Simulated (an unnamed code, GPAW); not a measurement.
# CrSnS3 (model structure): what the settings do to the optical spectrum

Aim: to see which settings the spectrum of CrSnS3 (model structure) depends on. The cell was made here by substitution or stacking, whether or not such a phase is known. It was built so: All O replaced by S and Pb replaced by Sn in the Pm-3m structure of CrPbO3. The cell is first relaxed with the unnamed code.

Calculated with GPAW 26.7.0; DFT, RPBE, plane-wave PAW (GPAW data sets), scalar-relativistic, RPA, optical limit.

### Step 1. The starting structure

The structure is cubic, space group Pm-3m (No. 221). Conventional cell: a = 4.720 Å, b = 4.720 Å, c = 4.720 Å, α = 90.00°, β = 90.00°, γ = 90.00°. Nearest to Sn lie 12 S at 3.34 Å. Cr has 6 S at 2.36 Å nearest. S has 2 Cr at 2.36 Å nearest. All O replaced by S and Pb replaced by Sn in the Pm-3m structure of CrPbO3. Farther neighbours and most contacts between anions are not listed.

### Step 2. Relaxation

The structure was built or cut out here, so it is relaxed before any spectrum is computed.

This step: DFT, RPBE, plane-wave PAW, default files, scalar-relativistic, relaxation (unnamed code).

Input file input.yaml:

```yaml
crystal:
  lattice:
    - [4.71993204, 0.0, 0.0]
    - [0.0, 4.71993204, 0.0]
    - [0.0, 0.0, 4.71993204]
  atoms:
    - { symbol: Sn, position: [0.5, 0.5, 0.5] }
    - { symbol: Cr, position: [0.0, 0.0, 0.0], spin: 3.0 }
    - { symbol: S, position: [0.5, 0.0, 0.0] }
    - { symbol: S, position: [0.0, 0.5, 0.0] }
    - { symbol: S, position: [0.0, 0.0, 0.5] }
magnetization:
  spin_polarized: true
kpoints:
  mp_grid: { grid: [5, 5, 5] }
scf:
  occupations: { method: fermi_dirac, width: 0.05 }
hamiltonian:
  xc: rpbe
output:
  forces: true
  stress: true
relax:
  f_tol: 0.02
  max_steps: 50
  cell: {}
```

Started as:

```
dft run input.yaml --threads 1 --pin off --max-ram 4096MiB --backend cpu --events-out ev --progress --plain --runs-dir out
```

Numbers of over 12 decimals in the logs are rounded to 6 here.

What it wrote:

```text
Engine: dft, aarch64-unknown-linux-gnu
Pseudopotentials: kind: paw
Pseudopotential: Sn, paw, valence charge 14, recommended cutoff 420 eV (normal), Sn.paw
Pseudopotential: Cr, paw, valence charge 14, recommended cutoff 420 eV (normal), Cr.paw
Pseudopotential: S, paw, valence charge 6, recommended cutoff 420 eV (normal), S.paw
Functional definition: RPBE
[...]
cell:  # Å, volume = 104.1433 Å³
    - [4.704828, 0, 0]
    - [0, 4.704828, 0.0]
    - [0, 0.0, 4.704828]
  atoms:
    - { symbol: Sn, position: [0.5, 0.5, 0.5] }
    - { symbol: Cr, position: [0, 0, 0] }
    - { symbol: S, position: [0.5, 0, 0] }
    - { symbol: S, position: [0, 0.5, 0] }
    - { symbol: S, position: [0, 0, 0.5] }
[key lines of the parts left out:]
SCF converged after 12 iterations
Magnetization: 2.6788 μB (24.3394 up, 21.6606 down)
Free energy (F): -12132.276191 eV
Fermi energy:    8.091583 eV
P = ⅓ Tr σ = 0.0003 GPa (0.003 kbar)
```

Run time: 27 s. Hardware: 1 thread of Arm Neoverse V2, shared host; peak memory 0.4 GiB.

Relaxation path:

```tsv
step	energy less that of the first step (eV)	largest force component (eV/Å)	pressure (GPa)	volume (Å³)
1	0.0000	0.0000	-0.60	105.15
2	-0.0018	0.0000	-0.17	104.43
3	-0.0020	0.0000	0.00	104.14
4*	-0.0019	0.0000	0.00	104.14
```

Relaxation steps marked * repeat the geometry before them on a plane-wave basis chosen anew for their cell, so energy and pressure can jump there.

The run keeps the 48 symmetry operations that it works with, so distortions that break them were not tested.

```tsv
conventional cell, symmetrised	before	after	change
a (Å)	4.720	4.705	-0.3 %
b (Å)	4.720	4.705	-0.3 %
c (Å)	4.720	4.705	-0.3 %
volume (Å³/atom)	21.03	20.83	-1.0 %
```

The relaxed structure:

```cif
data_structure
_symmetry_space_group_name_H-M 'P 1'
_symmetry_Int_Tables_number 1
_cell_length_a 4.7048
_cell_length_b 4.7048
_cell_length_c 4.7048
_cell_angle_alpha 90.000
_cell_angle_beta 90.000
_cell_angle_gamma 90.000
_cell_volume 104.14
loop_
_atom_site_label
_atom_site_type_symbol
_atom_site_fract_x
_atom_site_fract_y
_atom_site_fract_z
_atom_site_occupancy
Sn1 Sn 0.50000 0.50000 0.50000 1
Cr2 Cr 0.00000 0.00000 0.00000 1
S3 S 0.50000 0.00000 0.00000 1
S4 S 0.00000 0.50000 0.00000 1
S5 S 0.00000 0.00000 0.50000 1
```

The relaxation ends with a pressure of 0.00 GPa.

### Step 3. Ground state

First the ground state: is it a metal or has it a gap?

This step: DFT, RPBE, plane-wave PAW (GPAW data sets), scalar-relativistic, ground state (GPAW 26.7.0).

Input file gs.py:

```python
from ase import Atoms
from ase.dft.bandgap import bandgap
from gpaw import GPAW, PW, FermiDirac

atoms = Atoms(['Sn', 'Cr', 'S', 'S', 'S'],
              cell=[[4.70482831, 0.00000000, 0.00000000],
                    [0.00000000, 4.70482831, 0.00000000],
                    [0.00000000, 0.00000000, 4.70482831]],
              scaled_positions=[[0.50000000, 0.50000000, 0.50000000],
                                [1.00000000, 0.00000000, 0.00000000],
                                [0.50000000, 0.00000000, 0.00000000],
                                [0.00000000, 0.50000000, 0.00000000],
                                [0.00000000, 1.00000000, 0.50000000]],
              pbc=[True, True, True])
atoms.set_initial_magnetic_moments([0.0, 3.0, 0.0, 0.0, 0.0])
atoms.calc = GPAW(mode=PW(400), xc='RPBE', kpts={'size': (5, 5, 5), 'gamma': True},
                  occupations=FermiDirac(0.05), maxiter=150, txt='gs.txt')
print('energy (eV)', atoms.get_potential_energy())
print('Fermi level (eV)', atoms.calc.get_fermi_level())
print('valence electrons', atoms.calc.get_number_of_electrons())
print('gap (eV)', bandgap(atoms.calc, output=None)[0])
print('direct gap (eV)', bandgap(atoms.calc, direct=True, output=None)[0])
print('moments', atoms.get_magnetic_moments().round(3).tolist())
atoms.calc.write('gs.gpw')
```

Started as:

```
OMP_NUM_THREADS=1 python gs.py
```

What it wrote:

```text
__  _  _
 | _ |_)|_||  |
 |__||  | ||/\| - 26.7.0

Versions:
  Python: 3.12.14
  ASE:    3.29.0
  Numpy:  2.5.5
  Scipy:  1.18.1
  Libxc:  7.0.0

Input parameters:
  mode=PW(ecut=400.0),
  kpts=MonkhorstPack(size=(5, 5, 5), gamma=True),
  maxiter=150,
  occupations=Occupations(name='fermi-dirac', width=0.05, fixmagmom=False),
  xc=XC(name='RPBE')

Diagonalizing LCAO Hamiltonian
Converting LCAO to pw mode
[...]
|         14 |         4.060 |     1.000 |         4.698 |     1.000 |
[...]
|         27 |        11.232 |     0.000 |        11.363 |     0.000 |
|         28 |        11.232 |     0.000 |        11.623 |     0.000 |

No gap
No difference between direct/indirect transitions

--- standard output ---
energy (eV) -24.371074
Fermi level (eV) 5.817323
valence electrons 38.0
gap (eV) 0.0
direct gap (eV) 0.0
moments [0.029, 2.484, -0.029, -0.029, -0.029]
[key lines of the parts left out:]
Converged in 18 steps
Free energy:     -24.396663
dipole moment: (-41.682387, -41.682387, -41.682387)  # |e|*Ang
```

This step gave:

```
energy       : -24.37 eV
Fermi energy : 5.817 eV
electrons    : 38
site moments : 0.029, 2.484, -0.029, -0.029, -0.029 μB
```

There are states at the Fermi level within the smearing, so the occupations stay smeared and the carriers get a Drude term.

### Step 4. Bands for the response

The response needs many more empty bands than the density does.

This step: DFT, RPBE, plane-wave PAW (GPAW data sets), scalar-relativistic, bands at fixed density (GPAW 26.7.0).

Input file nscf.py:

```python
from ase.dft.bandgap import bandgap
from gpaw import GPAW, FermiDirac

calc = GPAW('gs.gpw').fixed_density(kpts={'size': (8, 8, 8), 'gamma': True}, nbands=60, convergence={'bands': 54},
                                    occupations=FermiDirac(0.05), txt='nscf.txt')
print('gap (eV)', bandgap(calc, output=None)[0])
print('direct gap (eV)', bandgap(calc, direct=True, output=None)[0])
print('top band over the Fermi level (eV)', min(calc.get_eigenvalues(kpt=k)[53] for k in range(len(calc.get_ibz_k_points()))) - calc.get_fermi_level())
calc.write('full.gpw', mode='all')
```

Started as:

```
OMP_NUM_THREADS=1 python nscf.py
```

What it wrote:

```text
Diagonalizing LCAO Hamiltonian
Converting LCAO to pw mode
convergence criteria:
- Maximum integral of absolute [eigenst]ate change: 4e-08 eV^2 / valence electron
maximum number of iterations: 150

SCF iterations
|iter     |      energy | eigst |  dens |  magmom |
|iter:   1||             | +3.18 |       |  +2.7431|
|iter:   2||             | +2.04 |       |  +2.7431|
|iter:   3||             | +1.35 |       |  +2.7431|
[...]
|iter:  26||             | -7.25 |       |  +2.7431|
|iter:  27||             | -7.32 |       |  +2.7431|
|iter:  28||             | -7.43c|       |  +2.7431|
SCF steps: 28
  __  _  _
 | _ |_)|_||  |
 |__||  | ||/\| - 26.7.0

Versions:
  Python: 3.12.14
  ASE:    3.29.0
  Numpy:  2.5.5
  Scipy:  1.18.1
  Libxc:  7.0.0

Input parameters:
  mode=PW(ecut=400.0),
  convergence={'bands': 54},
  gpts=array([24, 24, 24]),
  kpts=MonkhorstPack(size=(8, 8, 8), gamma=True),
  maxiter=150,
  nbands=60,
  occupations=Occupations(name='fermi-dirac', width=0.05, fixmagmom=False),
  parallel={},
  xc=XC(name='RPBE')

--- standard output ---
gap (eV) 0.0
direct gap (eV) 0.0
top band over the Fermi level (eV) 18.562526
```

### Step 5. Dielectric function, RPA

Local fields let the induced charge screen the field inside the cell, which as a rule lowers ε, most along directions where the density is uneven.

This step: DFT, RPBE, plane-wave PAW (GPAW data sets), scalar-relativistic, RPA, optical limit (GPAW 26.7.0).

Input file df.py:

```python
from gpaw.response.df import DielectricFunction

df = DielectricFunction('full.gpw', frequencies={'type': 'nonlinear', 'domega0': 0.03, 'omega2': 8},
                        ecut=50,
                        eta=0.2,
                        nbands=54,
                        rate=0.03,
                        txt='df.txt')
for direction in ['x']:
    df.get_dielectric_function(xc='RPA', direction=direction, filename=f'df_{direction}.csv')
```

Started as:

```
OMP_NUM_THREADS=1 python df.py
```

What it wrote:

```text
Using integrator: PointIntegrator
NonLinearFrequencyDescriptor(from 0.000 to 42.305 eV, 443 points)
Nonperiodic BCs:  [False False False]
Using integrator: PointIntegrator
NonLinearFrequencyDescriptor(from 0.000 to 42.305 eV, 443 points)
Nonperiodic BCs:  [False False False]
Using integrator: PointIntegrator

Calculating chi0 body with:
    Ground state adapter containing:
    Number of spins: 2
    Number of kpoints: 512
    Number of irreducible kpoints: 35
    Number of completely occupied states: 15
    Number of partially occupied states: 23

[...]
Integral kind: spectral function wings

Calculating drude chi0 with:
    Number of frequency points:443
    Plasma frequency decay rate: 0.03 eV

    Ground state adapter containing:
    Number of spins: 2
    Number of kpoints: 512
    Number of irreducible kpoints: 35
    Number of completely occupied states: 15
    Number of partially occupied states: 23

Symmetries of q_c:
    Direct symmetries (Uq -> q): 48
    Indirect symmetries (TUq -> q): 0
In total 48 allowed symmetries.

35 groups of equivalent kpoints. 93.1640625% reduction.

Integral kind: intraband
Plasma frequency:
[[3.17+0.j 0.  +0.j 0.  +0.j]
 [0.  +0.j 3.17+0.j 0.  +0.j]
 [0.  +0.j 0.  +0.j 3.17+0.j]]
```

Sum at mesh points, not converged in k. The Im ε, E ∥ x by photon energy; read off at these points:

photon energy (eV), Im ε, E ∥ x and a bar:
```
     0.50       36.5 ##############################
     1.00       10.9 ########
     1.50        9.8 #######
     2.00       15.2 ############
     2.13       15.5 ############
     2.50       15.4 ############
     3.00       11.5 #########
     3.50       10.3 ########
     4.00        8.9 #######
     4.50        7.0 #####
     5.00        5.6 ####
     5.50        4.0 ##
     6.00        3.0 ##
     6.50        2.3 #
     7.00        2.5 #
     7.50        2.9 ##
     8.00        3.3 ##
     8.50        3.0 ##
     9.00        3.1 ##
     9.50        2.6 #
    10.00        2.7 #
    10.50        2.5 #
    11.00        2.9 ##
    11.50        2.6 #
    12.00        1.9 #
    12.50        1.8 #
    13.00        1.6 #
    13.50        1.5 
    14.00        1.4 
    14.50        1.4 
    15.00        1.3 
    15.50        1.1 
    16.00        1.3 
    16.50        1.3 
    17.00        1.3 
    17.50        1.4 
    18.00        1.2 
    18.50        1.0
```

The Im ε, E ∥ x has a distinct peak at 2.13 eV. 

### Step 6. Fewer bands

The geometry of step 5 again, with the band count changed.

How many empty bands does the window need?

Edit df.py of step 5 so:

```diff
@@ -5,3 +5,3 @@
                         eta=0.2,
-                        nbands=54,
+                        nbands=30,
                         rate=0.03,
```

Started as:

```
OMP_NUM_THREADS=1 python df.py
```

What it wrote:

```text
Using integrator: PointIntegrator
NonLinearFrequencyDescriptor(from 0.000 to 31.689 eV, 401 points)
Nonperiodic BCs:  [False False False]
Using integrator: PointIntegrator
NonLinearFrequencyDescriptor(from 0.000 to 31.689 eV, 401 points)
Nonperiodic BCs:  [False False False]
Using integrator: PointIntegrator

Calculating chi0 body with:
    Ground state adapter containing:
    Number of spins: 2
    Number of kpoints: 512
    Number of irreducible kpoints: 35
    Number of completely occupied states: 15
    Number of partially occupied states: 23

[...]
Integral kind: spectral function wings

Calculating drude chi0 with:
    Number of frequency points:401
    Plasma frequency decay rate: 0.03 eV

    Ground state adapter containing:
    Number of spins: 2
    Number of kpoints: 512
    Number of irreducible kpoints: 35
    Number of completely occupied states: 15
    Number of partially occupied states: 23

Symmetries of q_c:
    Direct symmetries (Uq -> q): 48
    Indirect symmetries (TUq -> q): 0
In total 48 allowed symmetries.

35 groups of equivalent kpoints. 93.1640625% reduction.

Integral kind: intraband
Plasma frequency:
[[3.17+0.j 0.  +0.j 0.  +0.j]
 [0.  +0.j 3.17+0.j 0.  +0.j]
 [0.  +0.j 0.  +0.j 3.17+0.j]]
```

The runs together. Table of Im ε by photon energy; read off at these points:

```tsv
photon energy (eV)	base run	fewer bands
0.50	36.5	36.6
1.00	10.9	10.9
1.50	9.78	9.79
2.00	15.2	15.2
2.13	15.5	15.6
2.50	15.4	15.5
3.00	11.5	11.6
3.50	10.3	10.4
4.00	8.88	9.02
4.50	7.01	7.21
5.00	5.56	5.83
5.50	3.96	4.22
6.00	2.95	3.20
6.50	2.30	2.51
7.00	2.45	2.61
7.50	2.88	-
8.00	3.28	-
8.50	2.97	-
9.00	3.09	-
9.50	2.63	-
10.00	2.72	-
10.50	2.51	-
11.00	2.95	-
11.50	2.57	-
12.00	1.93	-
12.50	1.78	-
13.00	1.62	-
13.50	1.51	-
14.00	1.38	-
14.50	1.36	-
15.00	1.31	-
15.50	1.15	-
16.00	1.25	-
16.50	1.31	-
17.00	1.29	-
17.50	1.42	-
18.00	1.20	-
18.50	1.01	-
```

The Im ε (base run) has a distinct peak at 2.13 eV. 

### Step 7. Carrier damping, 0.01 eV

The Drude term's damping is changed.

Edit df.py of step 6 so:

```diff
@@ -5,4 +5,4 @@
                         eta=0.2,
-                        nbands=30,
-                        rate=0.03,
+                        nbands=54,
+                        rate=0.01,
                         txt='df.txt')
```

Started as:

```
OMP_NUM_THREADS=1 python df.py
```

What it wrote:

```text
Using integrator: PointIntegrator
NonLinearFrequencyDescriptor(from 0.000 to 42.305 eV, 443 points)
Nonperiodic BCs:  [False False False]
Using integrator: PointIntegrator
NonLinearFrequencyDescriptor(from 0.000 to 42.305 eV, 443 points)
Nonperiodic BCs:  [False False False]
Using integrator: PointIntegrator

Calculating chi0 body with:
    Ground state adapter containing:
    Number of spins: 2
    Number of kpoints: 512
    Number of irreducible kpoints: 35
    Number of completely occupied states: 15
    Number of partially occupied states: 23

[...]
Integral kind: spectral function wings

Calculating drude chi0 with:
    Number of frequency points:443
    Plasma frequency decay rate: 0.01 eV

    Ground state adapter containing:
    Number of spins: 2
    Number of kpoints: 512
    Number of irreducible kpoints: 35
    Number of completely occupied states: 15
    Number of partially occupied states: 23

Symmetries of q_c:
    Direct symmetries (Uq -> q): 48
    Indirect symmetries (TUq -> q): 0
In total 48 allowed symmetries.

35 groups of equivalent kpoints. 93.1640625% reduction.

Integral kind: intraband
Plasma frequency:
[[3.17+0.j 0.  +0.j 0.  +0.j]
 [0.  +0.j 3.17+0.j 0.  +0.j]
 [0.  +0.j 0.  +0.j 3.17+0.j]]
```

The runs together. The Im ε by photon energy; read off at these points:

```tsv
photon energy (eV)	base run	carrier damping, 0.01 eV
0.50	36.5	33.4
1.00	10.9	10.5
1.50	9.78	9.66
2.00	15.2	15.1
2.13	15.5	15.5
2.50	15.4	15.4
3.00	11.5	11.5
3.50	10.3	10.3
4.00	8.88	8.88
4.50	7.01	7.01
5.00	5.56	5.56
5.50	3.96	3.96
6.00	2.95	2.95
6.50	2.30	2.30
7.00	2.45	2.45
7.50	2.88	2.88
8.00	3.28	3.28
8.50	2.97	2.97
9.00	3.09	3.09
9.50	2.63	2.63
10.00	2.72	2.72
10.50	2.51	2.51
11.00	2.95	2.95
11.50	2.57	2.57
12.00	1.93	1.93
12.50	1.78	1.78
13.00	1.62	1.62
13.50	1.51	1.51
14.00	1.38	1.38
14.50	1.36	1.36
15.00	1.31	1.31
15.50	1.15	1.15
16.00	1.25	1.25
16.50	1.31	1.31
17.00	1.29	1.29
17.50	1.42	1.42
18.00	1.20	1.20
18.50	1.01	1.01
```

The Im ε (base run) has a distinct peak at 2.13 eV. 

(Part 1 of 2 ends here.)

[Machine, clock and banner lines and Python warnings are left out of the logs.]

[Logs are printed without paths, hosts, clocks, repeated set-up lines and the standing remarks that a program may print on its own settings, such as how far it seeks lower states.]

[Hosts, paths, dates, database ids (printed as entryN), source tags and the programs' standing remarks are cut or masked in the printed files.]
